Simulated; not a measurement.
# Where B_Ga puts its levels in the gap of GaBO3 (R-3c)

Charge states of B_Ga in GaBO3 (R-3c), set against the band edges. Model: a cell of 80 host atoms with 1 Ga taken out and 1 B put in.

Calculated with an electronic-structure code; place-levels on PBEsol runs: charge-transition levels and formation energies with image-charge correction and potential alignment at the atomic sites.

Report form: the programs' logs are mostly left out.

**1. Set-up**

The cell holds 80 atoms: 15 Ga, 17 B and 48 O. Its edges and angles: a = 10.832 Å, b = 10.832 Å, c = 10.832 Å, α = 50.1°, β = 50.1°, γ = 50.1°. It derives from GaBO3 (space group R-3c). Nearest the centre at fractional (0.500, 0.500, 0.500): B72 at 0.00 Å, O46 at 1.99 Å, O38 at 1.99 Å, O59 at 1.99 Å, O70 at 1.99 Å, O15 at 1.99 Å, O27 at 1.99 Å, B63 at 2.90 Å.

Coordinates:

The host's dielectric constants go in as inputs: (3.90, 3.90, 3.48) for the electrons alone, (10.39, 10.39, 11.08) with the ions, from a response run on this crystal (DFPT, PBEsol) at that run's own cell.

The cell's shortest repeat is 9.2 Å.

**2. What was run first**

Levels follow from differences of total energies between charge states, each relaxed by itself.

Random displacements of about 0.05 Å break the site symmetry at the start, so that the relaxation can reach a distorted minimum if there is one. Forces are taken at one point at (¼, ¼, ¼). The cell holds 1 electron more than the neutral one, with a uniform background that keeps it neutral on the whole. The electron count is odd, so at least one spin is unpaired; this run locks the moment at 1 μB.

The sampling was tested on the host first: at the k-points planned (1x1x1 shifted 0.25 0.25 0.25) its energy lies 0.011 eV an atom from the dense-mesh value, under the bound of 0.02 eV set for this test; that bounds the host's error, not the defect's.

One state's input; the others differ in charge, spin, start and seed, and in occupations where the table says so.

qm1_M1.relax/input.yaml

```yaml
crystal:
  lattice:
    - [2.29245231, 1.32354796, 4.72492267]
    - [-2.29245231, 1.32354796, 4.72492267]
    - [0.0, -2.64709591, 4.72492267]
  atoms:
    - { symbol: Ga, position: [0.5, 0.5, 0.5] }
    - { symbol: Ga, position: [0.0, 0.0, 0.0] }
    - { symbol: B, position: [0.25, 0.25, 0.25] }
    - { symbol: B, position: [0.75, 0.75, 0.75] }
    - { symbol: O, position: [0.94892307, 0.55107693, 0.25] }
    - { symbol: O, position: [0.25, 0.94892307, 0.55107693] }
    - { symbol: O, position: [0.55107693, 0.25, 0.94892307] }
    - { symbol: O, position: [0.75, 0.05107693, 0.44892307] }
    - { symbol: O, position: [0.44892307, 0.75, 0.05107693] }
    - { symbol: O, position: [0.05107693, 0.44892307, 0.75] }
  supercell: [2, 2, 2]
  defects: [{ substitution: { at: 71, symbol: B } }]
total_charge: -1
basis:
  ecutwfc: 420
  xc_grid: 2
hamiltonian:
  xc: pbesol
kpoints:
  mp_grid: { grid: [1, 1, 1], shift: [0.25, 0.25, 0.25] }
magnetization:
  spin_polarized: true
  initial_magnetization: 1
  spin_locking: { lock_magnetization: hard }
scf:
  occupations: { method: fixed }
  max_iter: 80
output:
  forces: true
  charged_corrections: { epsilon: [3.9, 3.9, 3.48], static_epsilon: [10.39, 10.39, 11.08] }
relax:
  f_tol: 0.02
  max_steps: 80
  random_displacement: { amplitude: 0.05, seed: 8425 }
checkpoint:
  write: "../qm1_M1.relax.run"
  compress: false
  write_wavefunctions: true
  write_every: 100000
```

Started as:

```bash
dft run input.yaml --threads 4 --pin off --max-ram 7536MiB --backend cpu --events-out ev --progress --plain --runs-dir out
```

The relaxed structure is kept and the sampling changed to a 2×2×2 shifted mesh.

The run of this state that the levels use, under PBEsol:

qm1_M1.point/input.yaml

```yaml
crystal:
  checkpoint: "../qm1_M1.relax.run"
  host: checkpoint
total_charge: -1
basis:
  ecutwfc: 420
  xc_grid: 2
hamiltonian:
  xc: pbesol
kpoints:
  mp_grid: { grid: [2, 2, 2], shift: [0.5, 0.5, 0.5] }
magnetization:
  spin_polarized: true
  initial_magnetization: 1
  spin_locking: { lock_magnetization: hard }
scf:
  occupations: { method: fermi_dirac, width: 0.01 }
  max_iter: 80
output:
  forces: true
  eigenvalues: true
  charged_corrections:
    epsilon: [3.9, 3.9, 3.48]
    static_epsilon: [10.39, 10.39, 11.08]
    defect_position: [0.5, 0.5, 0.5]
  eigenstates: { localisation: true }
  populations: true
  efg: {}
  band_densities: [{ bands: [v1, v1] }, { bands: [c1, c1] }]
  write_density: true
  write_potential: true
  volumetric_format: npy
checkpoint:
  read: "../qm1_M1.relax.run"
  write: "../qm1_M1.point.run"
  compress: false
  write_wavefunctions: false
  write_every: 100000
```

Relaxations under PBEsol at one point at (¼, ¼, ¼); times on 4 threads of Arm Neoverse V2, shared host:

```csv
charge,moment (μB),occupations,outcome,steps,largest displacement against the far atoms (Å),time
−1,1,fixed,converged,11,0.92,3.8 min
0,0,fixed,converged,11,0.94,1.9 min
+1,1,fixed,converged,12,1.04,7.6 min
```

Single points under PBEsol at a 2×2×2 shifted mesh; times on 4 threads of Arm Neoverse V2, shared host:

```csv
charge,moment (μB),occupations,outcome,time
−1,1,fermi-dirac,converged,3.3 min
0,0,fermi-dirac,converged,76 s
+1,1,fermi-dirac,converged,3.3 min
```

Distances (Å) from B72 to the nearest atoms after relaxation with PBEsol:

```csv
charge,moment (μB),1.,2.,3.,4.,5.,6.
−1,1,O 1.40,O 1.40,O 1.41,B 2.26,B 2.38,O 2.45
0,0,O 1.40,O 1.41,O 1.42,B 2.25,B 2.38,O 2.43
+1,1,O 1.41,O 1.41,O 1.41,B 2.57,B 2.57,B 2.57
```

**3. Levels against the band edges, PBEsol**

A charged cell interacts with its images and the background, and its potential has another zero than the host's. place-levels removes the first by a point-charge model, screened by the static dielectric constant since the ions have relaxed around the charge, and the second by comparing potentials at atoms far from the defect.

The host is a run of the defect-free crystal in the same cutoffs, grids and k-points, so that basis and sampling errors cancel in part in the differences. Its band edges come from a run of the primitive cell that searches the zone for them. Chemical potentials are energies per atom of Ga (alpha-Ga (Cmce)) and B (alpha-rhombohedral (B12)), run with the same functional and cutoff.

levels.point.yaml

```yaml
host:
  run: host.point.run
  levels_from: { run: edges.point.run }
states: [qm1_M1.point.run, q0.point.run, qp1_M1.point.run]
geometry_from:
  qm1_M1.point.run: qm1_M1.relax.run
  q0.point.run: q0.relax.run
  qp1_M1.point.run: qp1_M1.relax.run
  host.point.run: host.relax.run
chemical_potentials:
  Ga:
    energy: -3743.200989
    dataset: "<sha256 of the dataset>"
  B:
    energy: -152.668189
    dataset: "<sha256 of the dataset>"
epsilon: [3.9, 3.9, 3.48]
static_epsilon: [10.39, 10.39, 11.08]
vertical:
  - { from: qm1_M1.point.run, to: qm1_M1.point_neutral.run }
  - { from: qp1_M1.point.run, to: qp1_M1.point_neutral.run }
```

Started as:

```bash
dft place-levels levels.point.yaml -- --threads 4 --pin off --max-ram 7536MiB
```

Elapsed: 0.34 s, on 4 threads of Arm Neoverse V2, shared host.

Levels between the charges placed, in eV above the valence top:

```csv
,gap (eV),(+1/0),(0/−1)
PBEsol,4.17,0.64,4.17
```

Corrections by state:

```csv
charge,moment (μB),image terms and alignment (eV),band filling (eV),ε used,"over the lowest of its charge, as the program ranks them, band filling apart (eV)"
+1,1.0,0.023,-,"principal values (10.39, 10.39, 11.08)",0.000
0,0.0,0.000,-,-,0.000
−1,1.0,0.409,-0.691,"principal values (10.39, 10.39, 11.08)",0.000
```

The charged structures listed were also run neutral, and place-levels reads from each pair, by the potential or the spins, how wide the charge is by which they differ; that can be the carrier of either run.

```csv
charge,rms radius (Å),spread where it is widest against the cell (Å),wide from (Å),reading
+1,3.2,1.85,1.32,wide
−1,4.8,3.69,1.32,wide
```

The neutral runs of these pairs need not share the spin of the lowest neutral state, and very wide values only mean spread over the cell.

From the program's caveats on the states, each cut to its opening words:

- charge +1 (1 μB): how wide its charge is, is not read beside other atoms or cores, and a band state would take no correction
- charge +1 (1 μB): the far atoms show a dipole or second moment of the defect's charge, for which the correction takes or leaves out 0.106 eV: further moments aren't read, and [...]
- charge +1 (1 μB): its displacements don't fall off away from the defect: farther atoms stand 0.037 Å off the host's places
- charge 0: the far atoms show a dipole or second moment of the defect's charge, for which the correction takes or leaves out 0.321 eV: further moments aren't read, and [...]
- charge −1 (1 μB): it parts from the run at its places by a charge that spreads by about 3.7 Å along one vector (1.3 Å or more is wide), by its potential at epsilon [3.9, 3.9, [...]
- charge −1 (1 μB): a band-filling correction moves a carrier to the host's band edge, which changes its energy by -0.691 eV
- charge −1 (1 μB): the host's ions (past the first shell or, of a walk that freed a part, those that it held) aren't shown at rest: they stand up to 0.145 Å off their sites, 1.13 [...]
- charge −1 (1 μB): the far atoms show a dipole or second moment of the defect's charge, for which the correction takes or leaves out 0.167 eV: further moments aren't read, and [...]
- charge −1 (1 μB): its displacements don't fall off away from the defect: farther atoms stand 0.033 Å off the host's places
- charge −1 (1 μB): its moments are held at its close (magnetization.spin_locking), by a field of 0.369 eV a Bohr magneton, and its energy and levels are of the state that this [...]

Chemical potentials of the elements' reference phases, run alike. Formation energy by charge state (elemental references; gap 4.17 eV):

```csv
charge,at valence top (eV),at conduction bottom (eV),correction included (eV)
+1,1.50,5.66,0.02
0,2.13,2.13,0.00
−1,6.30,2.13,-0.28
```

| Fermi level (eV) | lowest formation energy (eV) |
| --- | --- |
| 0.00 | 1.50 |
| 0.38 | 1.87 |
| 0.76 | 2.13 |
| 1.14 | 2.13 |
| 1.51 | 2.13 |
| 1.89 | 2.13 |
| 2.27 | 2.13 |
| 2.65 | 2.13 |
| 3.03 | 2.13 |
| 3.41 | 2.13 |
| 3.79 | 2.13 |
| 4.17 | 2.13 |

**4. The same at the relaxations' own k-points**

The relaxations' own energies give the levels at their sampling, for comparison.

levels.relax_mesh.yaml

```yaml
host:
  run: host.relax.run
  levels_from: { run: edges.relax.run }
states: [qm1_M1.relax.run, q0.relax.run, qp1_M1.relax.run]
chemical_potentials:
  Ga:
    energy: -3743.200989
    dataset: "<sha256 of the dataset>"
  B:
    energy: -152.668189
    dataset: "<sha256 of the dataset>"
```

Started as:

```bash
dft place-levels levels.relax_mesh.yaml -- --threads 4 --pin off --max-ram 7536MiB
```

Elapsed: 0.13 s, on 4 threads.

Levels between neighbouring charges, in eV above the valence top:

```csv
,gap (eV),(+1/0),(0/−1)
"one point at (¼, ¼, ¼)",4.17,0.64,4.19
a 2×2×2 shifted mesh,4.17,0.64,4.17
```

Going from one point at (¼, ¼, ¼) to a 2×2×2 shifted mesh moves the levels that carry no band-filling term by up to 0.00 eV and formation energies against the elements by up to 0.07 eV; band-filling terms, which differ between samplings, are in these energies.

**5. Another choice**

In this try the input is made faulty on purpose, to show what that does.

A choice is tested by changing it alone.

levels.try0.yaml is levels.point.yaml with these lines changed:

```diff
-epsilon: [3.9, 3.9, 3.48]
-static_epsilon: [10.39, 10.39, 11.08]
+epsilon: 1.0001
+static_epsilon: 1.0001
```

Started as:

```bash
dft place-levels levels.try0.yaml -- --threads 4 --pin off --max-ram 7536MiB
```

Wall time 0.34 s (4 threads of Arm Neoverse V2, shared host).

The change: no screening of the image charge.

Levels in eV above the valence top; the changed ones are not the defect's:

```csv
,gap (eV),(+1/0),(0/−1)
changed,4.17,0.00,4.17
as set up,4.17,0.64,4.17
```

The largest shift is 0.64 eV, band-filling terms included.

**6. Summary of results**

* gap of the host: 4.17 eV (PBEsol)
* level (plus 1/0): 0.64 eV above the valence top
* level (0/minus 1): 4.17 eV above the valence top, at the conduction bottom (4.86 eV above the valence top without the band-filling term)
* lowest of the charges placed, just above the valence top (0.02 eV): +1
* lowest of the charges placed, just below the conduction bottom (0.02 eV): 0
* lowest formation energy at mid-gap of the charges run, elemental references: 2.13 eV
* standing of these levels: doubtful, see below

What this shows: Of the charges placed (−1, 0 and +1), the lowest changes at 0.64 eV (+1/0) above the valence top, in a gap of 4.17 eV. A neutral run at a charged structure lies 0.17 eV below the neutral state placed. Unless it holds a band carrier, charge 0 isn't at its lowest here, and with that energy the steps would read (+1/0) 0.47 eV and (0/−1) 4.34 eV, which can change which charges are lowest. Charges above +1 were not placed, so these runs say nothing of levels that involve them. States placed: +1 at 1 μB; 0 at 0 μB; −1 at 1 μB. Other spin states or structures, where not listed, weren't placed. The program finds carriers beyond a band edge of the host and adds a band-filling term at charge −1 (-0.69 eV); steps to such a charge show no bound level, and a defect level inside a band would be read the same way. At charge −1, 0 and +1 the atom put in ends up to 1.0 Å from its starting place, so the name tells the start alone and the levels can join different sites. Going from one point at (¼, ¼, ¼) to a 2×2×2 shifted mesh moves the levels that carry no band-filling term by up to 0.00 eV and formation energies against the elements by up to 0.07 eV; band-filling terms, which differ between samplings, are in these energies. Keep in mind: PBEsol makes the gap too small and tends to spread out bound carriers; where a gas molecule sets a chemical potential or the host's formation energy, its binding is uncorrected; force components of up to 0.17 eV/Å remain in a run at the final settings.

[Logs are printed without paths, hosts, clocks, repeated set-up lines and the standing remarks that a program may print on its own settings, such as how far it seeks lower states.]

[Hosts, paths, dates, database ids (printed as entryN), source tags and the programs' standing remarks are cut or masked in the printed files.]

[Where a table of states has a column of steps, it counts the stored structures, which are thinned; the runs took as many ionic steps or more.]

[A defect's name tells the site on which it was built; relaxed atoms can leave that site.]

[For some hosts the program warned that the k-mesh of the response run may be too coarse for force constants and the static dielectric constant; such warnings are not shown here.]
